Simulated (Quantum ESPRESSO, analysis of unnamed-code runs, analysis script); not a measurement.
**Al_i in AlP (F-43m): levels and formation energies (Quantum ESPRESSO)**

The cell holds 55 atoms: 28 Al and 27 P. Cell: a = 11.598 Å, b = 11.598 Å, c = 11.598 Å, α = 60.0°, β = 60.0°, γ = 60.0°. It derives from AlP (space group F-43m). Nearest the centre at fractional (0.708, 0.208, 0.208): Al55 at 1.17 Å, P38 at 2.22 Å, P44 at 2.24 Å, P40 at 2.25 Å, Al45 at 2.39 Å, Al39 at 2.45 Å, Al43 at 2.48 Å, P22 at 3.49 Å.

```
method                                                                                                     : Quantum ESPRESSO plane-wave DFT, PBEsol, GBRV 1.5 PBEsol potentials; relaxation of all atoms of a defect supercell (and 4 further levels or steps)
program                                                                                                    : Quantum ESPRESSO 7.5 and analysis script
settings of one run                                                                                        : k points one point (1/4, 1/4, 1/4), cutoff 544.228 eV, 114 bands, potential files Al: al_pbesol_v1.uspp.F.UPF, P: p_pbesol_v1.5.uspp.F.UPF, valence Al: 3.0, P: 5.0 e, potential kinds Al: us, P: us, pp set GBRV 1.5 PBEsol, ecut scale 0.9, twin task dl-5d54b7945d477eb7, cell from relaxed with Quantum ESPRESSO at this level in an earlier run
cost                                                                                                       : 8 runs, 55 min in all on 4 MPI ranks of Arm Neoverse V1, shared host (the runs of this entry)
notes                                                                                                      : The program’s warnings: negative rho. Of the steps between neighbouring charges, (+1/0) (1.72 eV) lies outside the gap. Where such a step puts a carrier into a host band, it costs more at these k-points than at the band edge (no band-filling term is applied), and its value means little; where the carrier stays bound, the too small gap or a large relaxation puts the step outside. Keep in mind: PBEsol makes the gap too small and tends to spread out bound carriers; force components of up to 0.20 eV/Å remain in a run at the final settings.
gap of the host                                                                                            : 1.45 eV
level (plus 2/plus 1)                                                                                      : 0.55 eV above the valence top
formation energy at charge plus 3, Fermi level at the valence top, the exchanged atoms from their elements : 1.17 eV
formation energy at charge plus 2, Fermi level at the valence top, the exchanged atoms from their elements : 1.24 eV
formation energy at charge plus 1, Fermi level at the valence top, the exchanged atoms from their elements : 1.78 eV
```

With Quantum ESPRESSO, Al_i has (+2/+1) at 0.55 eV above the valence top and, in doubt (see the remarks), (+3/+2) at 0.07 eV, in a gap of 1.45 eV (charges 0 to +3 were run). The largest correction, 1.892 eV at charge +3, is 1.677 eV from the point charge and 0.215 eV from the shift.

[Logs are printed without paths, hosts, clocks, repeated set-up lines and the standing remarks that a program may print on its own settings, such as how far it seeks lower states.]

[Hosts, paths, dates, database ids (printed as entryN), source tags and the programs' standing remarks are cut or masked in the printed files.]
